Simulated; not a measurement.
Records of electronic-structure calculations. Some values are withheld and marked by numbers in brackets.

**Dielectric function and optical constants of Ce2ClO2F (model structure)**

Symmetry: P4mm, No. 99, tetragonal system. The conventional cell has a = 4.109 Å, b = 4.109 Å, c = 6.304 Å, α = 90.00°, β = 90.00°, γ = 90.00°. Ce has 1 F at 2.41 Å and 4 O at 2.42 Å and 4 Cl at 3.11 Å nearest. Nearest to Ce lie 4 O at 2.32 Å and 2 Cl at 2.85 to 3.46 Å and 4 F at 3.29 Å. Nearest to Cl lie 6 Ce at 2.85 to 3.46 Å. Nearest to F lie 1 Ce at 2.41 Å. O has 4 Ce at 2.32 to 2.42 Å nearest. Farther neighbours and most contacts between anions are not listed.

```
Ce Cl F O
1.0
     4.10939    0.00000    0.00000
     0.00000    4.10939    0.00000
     0.00000    0.00000    6.30385
Ce Cl F O
2 1 1 2
Direct
  0.00000 0.50000 0.79576
  0.50000 0.00000 0.16980
  0.50000 0.00000 0.62131
  0.00000 0.50000 0.41371
  0.00000 0.00000 0.99971
  0.50000 0.50000 0.99971
```

```
method                                                                : DFT, PBE, plane-wave PAW, default files, scalar-relativistic, independent-particle optical response without local fields (and 2 further levels or steps)
program                                                               : unnamed code
settings of one run                                                   : response mesh 8×8×5, line width 0.15 eV, carrier damping 0.1 eV, cutoff 420 eV, Fermi-Dirac occupations, smearing width 0.1 eV, geometry relaxed, collinear spin, starting moments 1 1 0 0 0 0 μB
cost                                                                  : 3 runs, 26 min in all on 2 threads of Arm Neoverse V1, shared host (the runs of this entry)
notes                                                                 : The structure was built from a prototype and need not be the compound’s stable phase. In doubt: warnings of the run leave room for a lower electronic state (in some of the runs), so energies may not be the lowest and differences between runs may mislead; a part-filled 4f shell, where there is one, can sit in one of many states, so energies may not be the lowest and differences between runs may mislead; derivatives with an open 4f shell can jump between states (in some of the runs), which bears on forces and vibrations. The program’s warnings: [rest of the remark cut]
gap on the path                                                       : 0 eV
main peak of the optical conductivity above 1 eV, first axis          : 8.65 eV
Drude plasma energy, first axis                                       : 0.659 eV
centre of weight of the strongest loss peak in the window, first axis : [1]
```

**Question.** What are the withheld values?

[1] centre of weight of the strongest loss peak in the window, first axis (Ce2ClO2F (model structure)): 0.85 eV. Along x the bare Drude plasma energy is 0.7 eV; Re ε first rises through zero at 0.85 eV, higher, since interband strength adds to the carriers'.

[Logs are printed without paths, hosts, clocks, repeated set-up lines and the standing remarks that a program may print on its own settings, such as how far it seeks lower states.]

[Hosts, paths, dates, database ids (printed as entryN), source tags and the programs' standing remarks are cut or masked in the printed files.]
